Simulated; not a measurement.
# Hf_B in BP (F-43m), charge 0, part 2 of 2

One charge state (0) of a substitutional impurity in BP (F-43m), run in a cell of 54 host atoms with 1 B taken out and 1 Hf put in.

Plane-wave PAW DFT, r2SCAN; relaxation and single points of a defect supercell.

So far: Starting point; Relaxing the atoms, r2SCAN.

**3. Single point**

Level of this step: plane-wave PAW DFT, r2SCAN; single point of a neutral defect supercell on the structure relaxed with r2SCAN; PAW set soft_1.

This run also reports how far each state near the gap is spread, and the spin density at the nuclei.

File q0_M1.point/input.yaml:

```yaml
crystal:
  checkpoint: "../q0_M1.relax.run"
  host: checkpoint
basis:
  ecutwfc: 500
  xc_grid: 2
hamiltonian:
  xc: r2scan
  pseudopotentials: { kind: paw, paw: { folder: soft_1 } }
kpoints:
  mp_grid: { grid: [2, 2, 2], shift: [0.5, 0.5, 0.5] }
magnetization:
  spin_polarized: true
  initial_magnetization: 1
  spin_locking: { lock_magnetization: hard }
scf:
  occupations: { method: fixed }
  max_iter: 60
output:
  forces: true
  eigenvalues: true
  charged_corrections:
    epsilon: 9.31
    static_epsilon: 9.42
    defect_position: [0.666667, 0.333333, 0.666667]
  eigenstates: { localisation: true }
  populations: true
  efg: {}
checkpoint:
  read: "../q0_M1.relax.run"
  write: "../q0_M1.point.run"
  compress: false
  write_wavefunctions: false
  write_every: 100000
```

The run is started by

```bash
$ dft run input.yaml --threads 4 --pin off --max-ram 7536MiB --backend cpu --events-out ev --progress --plain --runs-dir out
```

Numbers of over 12 decimals in the logs are rounded to 6 here.

The program printed:

```text
[...]
crystal.checkpoint: the structure is that of <dir>, a `relax` run, at its step 13: its result, under r2scan at a charge of 0 e; 54 atoms read, 0 with a starting moment; crystal.structure_sha256 for this input is
Hf: output.efg is read without spin–orbit coupling, which moves field gradients at and beside such atoms by some per cent and up to a factor of two; PAW files take it under magnetization.noncollinear and magnetization.spin_orbit
[...]
Crystal: 54 atoms, lattice volume = 630.129 Å³
Basis set: ecut = 500 eV, 16049 PW (Γ), exchange–correlation on 144×144×144 points (8 copies of the dense FFT grid, shifted against one another)
Bands: 174, of which v1, the nominal top of the filled ones, is band 120 counted from 1 (119 counted from 0)
Symmetry: 1 space group operations
[...]
k-points: 4 of 8 (time reversal used)
[...]
Stability of the state it starts from, as read at its close in the collinear treatment: not read, because the mixer in use, unlike msr1, does not test its closes by its own steps (another_mixer); its run was given moments
Starting moments: Σ|m| = 1 μB on 54 of 54 sites; this step starts from the density that it was given
[...]
SCF iter   1: F=—  HF=-40321.792976 eV  |F-HF|=—  |Δ(HF+E_count)|=         —  Δρ=9.62e-7 (↑9.53e-7 ↓9.62e-7)  dr2=1.04e-8  dr2_τ=1.20e-10  dr2_m=1.37e-11  M=1.000 μB ∫|m|=1.082 μB  β_m=1.20  ethr=1.37e-11  ⟨swp⟩=3.2  Hψ=3288  notcnv=0
[...]
SCF iter   2: F=-40321.792976 eV  HF=-40321.792976 eV  |F-HF|=3.91e-9  |Δ(HF+E_count)|=   3.40e-9  Δρ=7.26e-7 (↑7.24e-7 ↓7.26e-7)  dr2=6.11e-9  dr2_τ=6.70e-11  dr2_m=1.79e-12  M=1.000 μB ∫|m|=1.082 μB  ethr=4.33e-12  ⟨swp⟩=2.0  Hψ=2380  notcnv=0
SCF 1 converged in 2 iterations: F = -40321.792976 eV  dr2 = 6.11e-9
[...]
this state was not tested for a lower state beside it, because the mixer in use, unlike msr1, does not test its closes by its own steps (another_mixer; see scf.mixing.algorithm and scf.lower_state_search)
SCF converged after 2 iterations
Magnetization: 1.0000 μB (120.0000 up, 119.0000 down)
Absolute magnetization: 1.0889 μB (∫|ρ↑−ρ↓|, with the PAW one-centre terms)
[...]
Per-site moments (μB) at R_I (Å): [(0.000766666, 0.808867), (0.00158756, 0.796624), (0.00278408, 0.808900), [... 51 left out ...]
Free energy (F): -40321.792976 eV
[...]
Internal energy: -40321.792976 eV  (E = F + TS)
E sigma→0 (E₀):  -40321.792976 eV
Fermi energy:    10.764432 (↑ 10.764432, ↓ 9.797442) eV
[...]
--- Forces (eV/Å), atoms counted from 1 ---
  atom   1  B      0.00080781     0.00183688    -0.00113050
  atom   2  P      0.00079109    -0.00039728     0.00161321
  [... 6 atoms left out ...]
  atom   9  B     -0.00154890     0.00018681    -0.00083931
  [... 1 atom left out ...]
  atom  11  B     -0.00022995     0.00184185    -0.00341319
  [... 10 atoms left out ...]
  atom  22  P     -0.00066968     0.00092325     0.00162749
  [... 1 atom left out ...]
  atom  24  P      0.00095933     0.00027195    -0.00143296
  [... 3 atoms left out ...]
  atom  28  P     -0.00218662     0.00375613    -0.00228245
  [... 11 atoms left out ...]
  atom  40  P      0.00145011    -0.00133701    -0.00065411
  [... 2 atoms left out ...]
  atom  43  B     -0.00007120     0.00138039     0.00066348
  [... 3 atoms left out ...]
  atom  47  Hf     0.00151251    -0.00168927     0.00356116
  [... 3 atoms left out ...]
  atom  51  B      0.00097627     0.00072983    -0.00168579
  [... 1 atom left out ...]
  atom  53  B     -0.00039239    -0.00047531    -0.00414272
  [... 1 atom left out ...]
  max |Σ_I F_I| component: 5.69e-3 eV/Å
--- PAW observables at the nuclei: V_zz in 10²¹ V/m², potentials from the cell's mean, atoms counted from 1 ---
  [... 16 lines on atoms farther from the defect left out ...]
  atom   9  B  V_zz =    -0.161736   η = 0.2300   by run symmetry: allowed
            electrostatic potential = -326.535287 V   contact ρ = 485.112653 e/Å³   contact ρ_s (e/Å³): all electrons +0.056043, valence +0.053103
  [... 2 lines on atoms farther from the defect left out ...]
  atom  11  B  V_zz =    -0.275743   η = 0.5760   by run symmetry: allowed
[...]
atom  22  P  V_zz =   -12.090122   η = 0.0006   by run symmetry: allowed
[...]
atom  24  P  V_zz =    -6.994708   η = 0.1873   by run symmetry: allowed
[...]
atom  28  P  V_zz =    -7.007182   η = 0.1878   by run symmetry: allowed
[...]
atom  40  P  V_zz =    -6.996718   η = 0.1873   by run symmetry: allowed
[...]
atom  43  B  V_zz =    -0.275110   η = 0.5753   by run symmetry: allowed
[...]
atom  47  Hf V_zz =   -39.950458   η = 0.0023   by run symmetry: allowed
[...]
atom  51  B  V_zz =    -0.162698   η = 0.2337   by run symmetry: allowed
[...]
atom  53  B  V_zz =    -0.276732   η = 0.5790   by run symmetry: allowed
[...]
--- Band table (eV; the first three rows and the last of 8) ---
[...]
[... further k-points left out ...]
--- Löwdin populations: 54 sites ---
  site symbol       q [e]    m [muB]
     0      B      3.6373     0.0024
     1      P      4.2672     0.0049
  [... 6 atoms left out ...]
     8      B      3.6479     0.0097
  [... 1 atom left out ...]
    10      B      3.6753     0.0183
  [... 10 atoms left out ...]
    21      P      4.5537     0.0225
  [... 1 atom left out ...]
    23      P      4.5654    -0.0056
  [... 3 atoms left out ...]
    27      P      4.5656    -0.0057
  [... 11 atoms left out ...]
    39      P      4.5654    -0.0056
  [... 2 atoms left out ...]
    42      B      3.6753     0.0183
  [... 3 atoms left out ...]
    46     Hf     25.3597     0.4637
  [... 3 atoms left out ...]
    50      B      3.6479     0.0097
  [... 1 atom left out ...]
    52      B      3.6754     0.0183
  [... 1 atom left out ...]
  spilling = 0.008240 (of n_electrons = 239.000000)
```

Run time: 97 s. Hardware: 4 threads of Arm Neoverse N1, shared host; peak memory 3.2 GiB; 6.3 min of CPU time.

From eigenstates.tsv, first k-point; energies on the run's zero. The participation number counts the atoms that a state is spread over, of 54; bands count from 0.

```
spin  band  energy (eV)  occupation  participation  largest share on  share
down   113        8.515        1.00           42.7               P22   0.05
down   114        8.961        1.00           33.5               P40   0.08
down   115        8.963        1.00           33.5               P28   0.10
down   116        9.431        1.00           13.0               P22   0.23
down   117        9.600        1.00           36.1              Hf47   0.09
down   118        9.600        1.00           36.1              Hf47   0.09
down   119       10.927        0.00           13.5              Hf47   0.22
down   120       11.101        0.00            9.3              Hf47   0.30
down   121       11.102        0.00            9.3              Hf47   0.30
down   122       11.854        0.00           46.1              Hf47   0.05
down   123       11.855        0.00           46.1              Hf47   0.05
  up   114        8.933        1.00           33.1               P24   0.08
  up   115        8.934        1.00           33.1               P28   0.10
  up   116        9.287        1.00           14.1               P22   0.21
  up   117        9.563        1.00           37.3              Hf47   0.09
  up   118        9.563        1.00           37.3              Hf47   0.09
  up   119       10.604        1.00           12.4              Hf47   0.23
  up   120       10.915        0.00            7.5              Hf47   0.34
  up   121       10.916        0.00            7.5              Hf47   0.34
  up   122       11.817        0.00           47.6              Hf47   0.05
  up   123       11.817        0.00           47.5              Hf47   0.05
  up   124       11.905        0.00           47.9               B13   0.03
```

Under r2SCAN at the first k-point of a 2×2×2 shifted mesh, the highest filled state is spin up, spread over 12 of 54 atoms, and the lowest empty one, 0.31 eV above it, is spin up, spread over 7 of 54 atoms.

Löwdin populations of the atoms near the centre, and their excess over far atoms of the same element, which can also hold differences between inequivalent host sites (the log counts sites from 0):

```
atom  distance from the centre (Å)  electrons  excess
Hf47                          0.60     25.360       -
 P40                          2.14      4.565   0.288
 P24                          2.14      4.565   0.288
 P28                          2.14      4.566   0.288
 P22                          2.92      4.554   0.276
 B11                          3.23      3.675   0.037
 B53                          3.24      3.675   0.037
 B43                          3.24      3.675   0.037
```

The largest moments in the atoms' spheres: Hf47 0.17, B45 0.02, B29 0.02, B41 0.02, P22 0.02, B53 0.01 μB.

Isotropic hyperfine couplings from the contact spin densities (Fermi contact term with core polarisation, no dipolar part), the largest:

```
atom  isotope  distance from the centre (Å)  contact spin density (e/Å³)  A (MHz)
 P22      31P                          2.92                         1.46    391.2
 P48      31P                          5.88                        0.141     37.9
 P28      31P                          2.14                       -0.109    -29.3
 P40      31P                          2.14                       -0.109    -29.2
 P24      31P                          2.14                       -0.109    -29.2
 P52      31P                          3.75                        0.106     28.5
 P36      31P                          3.75                        0.106     28.5
 P26      31P                          3.75                        0.106     28.5
 P38      31P                          3.75                        0.106     28.5
 P10      31P                          3.75                        0.106     28.4
```

From the caveats of place-levels on the r2SCAN run of this state at a 2×2×2 shifted mesh, each cut to its opening words:

- charge 0 (1 μB): the far atoms show a dipole or second moment of the defect's charge, for which the correction takes or leaves out 0.093 eV: further moments aren't read, and [...]
- charge 0 (1 μB): flagged: stability check not made

**4. Results**

```json
{
  "charge": "0",
  "total moment": "1.00 μB, locked in the input",
  "energy gained in the first finished relaxation of this state as set up": "9.97 eV, from the randomly displaced start",
  "largest displacement from the ideal sites": "0.95 Å",
  "neighbours of Hf47": "P 2.32, P 2.41, P 2.41, P 2.41, B 2.80, B 2.80, B 2.80 Å",
  "move of Hf47 off its site": "0.59 Å",
  "highest filled state at the first k-point": "spin up, spread over 12 of 54 atoms",
  "lowest empty state at the first k-point": "0.31 eV above it, spin up, spread over 7 of 54 atoms",
  "largest contact hyperfine coupling": "391 MHz (31P, P22)"
}
```

What this shows: At charge 0 the cell relaxes by 9.97 eV from its start (a figure that depends in part on that start) in its first finished relaxation; after the last one (r2SCAN) atoms stand up to 0.95 Å from the ideal sites; at the first k-point the highest filled state is spread over 12 of 54 atoms and the lowest empty one lies 0.31 eV above it. place-levels (r2SCAN) holds charge 0 at 1 μB, and puts (+1/0) at 0.98 eV and (0/−1) at 1.29 eV above the valence top, with a gap of 1.41 eV. The energy fell by 9.968 eV from the randomly displaced start; against the sites as typed, P22 ends farthest off, by 0.95 Å, once the mean shift is taken out. Limits: r2SCAN makes the gap too small and tends to spread out bound carriers; spin–orbit coupling, which can matter with heavy atoms, is left out.

[Logs are printed without paths, hosts, clocks, repeated set-up lines and the standing remarks that a program may print on its own settings, such as how far it seeks lower states.]

[Hosts, paths, dates, database ids (printed as entryN), source tags and the programs' standing remarks are cut or masked in the printed files.]

[A defect's name tells the site on which it was built; relaxed atoms can leave that site.]

[For some hosts the program warned that the k-mesh of the response run may be too coarse for force constants and the static dielectric constant; such warnings are not shown here.]
